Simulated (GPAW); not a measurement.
# The F K excitation threshold of BaF2 (Frankdicksonite, Fm-3m) under uniform strain

For each volume the threshold was computed as E(hole) − E(ground) plus the lowest empty eigenvalue of the hole cell (GPAW, LDA, 12-atom cell, total energies on 3×3×3 k points, the eigenvalue on 4×4×4, hole spin-paired). The values are raw, 10 eV above the value with the free atom's term for the hole's spin taken off; only their change is used. The threshold is the spectrum's zero, where absorption may be weak, not the visible edge.

| volume | ln(V/V₀) | threshold (eV) |
| --- | --- | --- |
| V × 0.97 | -0.03046 | 690.191 |
| V × 1 | +0.00000 | 690.045 |
| V × 1.03 | +0.02956 | 689.905 |
| V × 1.09 | +0.08618 | ? |

Fit a straight line in ln(V/V₀), give its slope, and predict the threshold at V × 1.09.

The means of the given rows are x̄ = -0.00030 and Ē = 690.047 eV. Σ(x − x̄)(E − Ē) = -0.008584 and Σ(x − x̄)² = 0.001801, so the slope is -4.77 eV, and the line passes the given rows within 0.001 eV. At x = +0.08618 it gives 690.047 + (-4.77) × (+0.08648) = 689.635 eV. The run gives 689.644 eV, a miss of -0.009 eV over a total move of -0.547 eV. The slope is the clamped-ion volume deformation potential of the lowest empty level of the hole cell on this mesh (the hole may pull it below the band edge) against the F 1s level, with the hole's relaxation included: the threshold falls by 0.048 eV for 1 % of expansion. The charged cell's image error also scales with the cell's size and isn't taken out.

Measured cost of this study's runs, whether or not they are used above (GPAW, LDA, BaF2, cutoff 500 eV), all on 2 MPI ranks of Arm Neoverse V1, shared host:

| run | atoms | k-mesh | spectrum's k-mesh | empty bands | core hole | wall time |
| --- | --- | --- | --- | --- | --- | --- |
| SCF | 3 | 7×7×7 | – | – | – | 9.8 s |
| core-level spectrum | 12 | 3×3×3 | 4×4×4 | 144 | FCH | 3.9 min |
| core-level spectrum | 12 | 3×3×3 | 4×4×4 | 140 | FCH | 4.1 min |
| core-level spectrum | 12 | 3×3×3 | 4×4×4 | 149 | FCH | 5.4 min |
| core-level spectrum | 12 | 3×3×3 | 4×4×4 | 157 | FCH | 6.4 min |

[Hosts, paths, dates, database ids (printed as entryN), source tags and the programs' standing remarks are cut or masked in the printed files.]

[Lists of maxima count a maximum above −3 eV only where it reaches 4 % of the highest in the window and stands out from its surroundings by 2 % of it (1.5 % where it reaches 55 %); shoulders and weaker maxima are passed over, and of the rest the first, up to two pre-edge ones and the few strongest are named.]
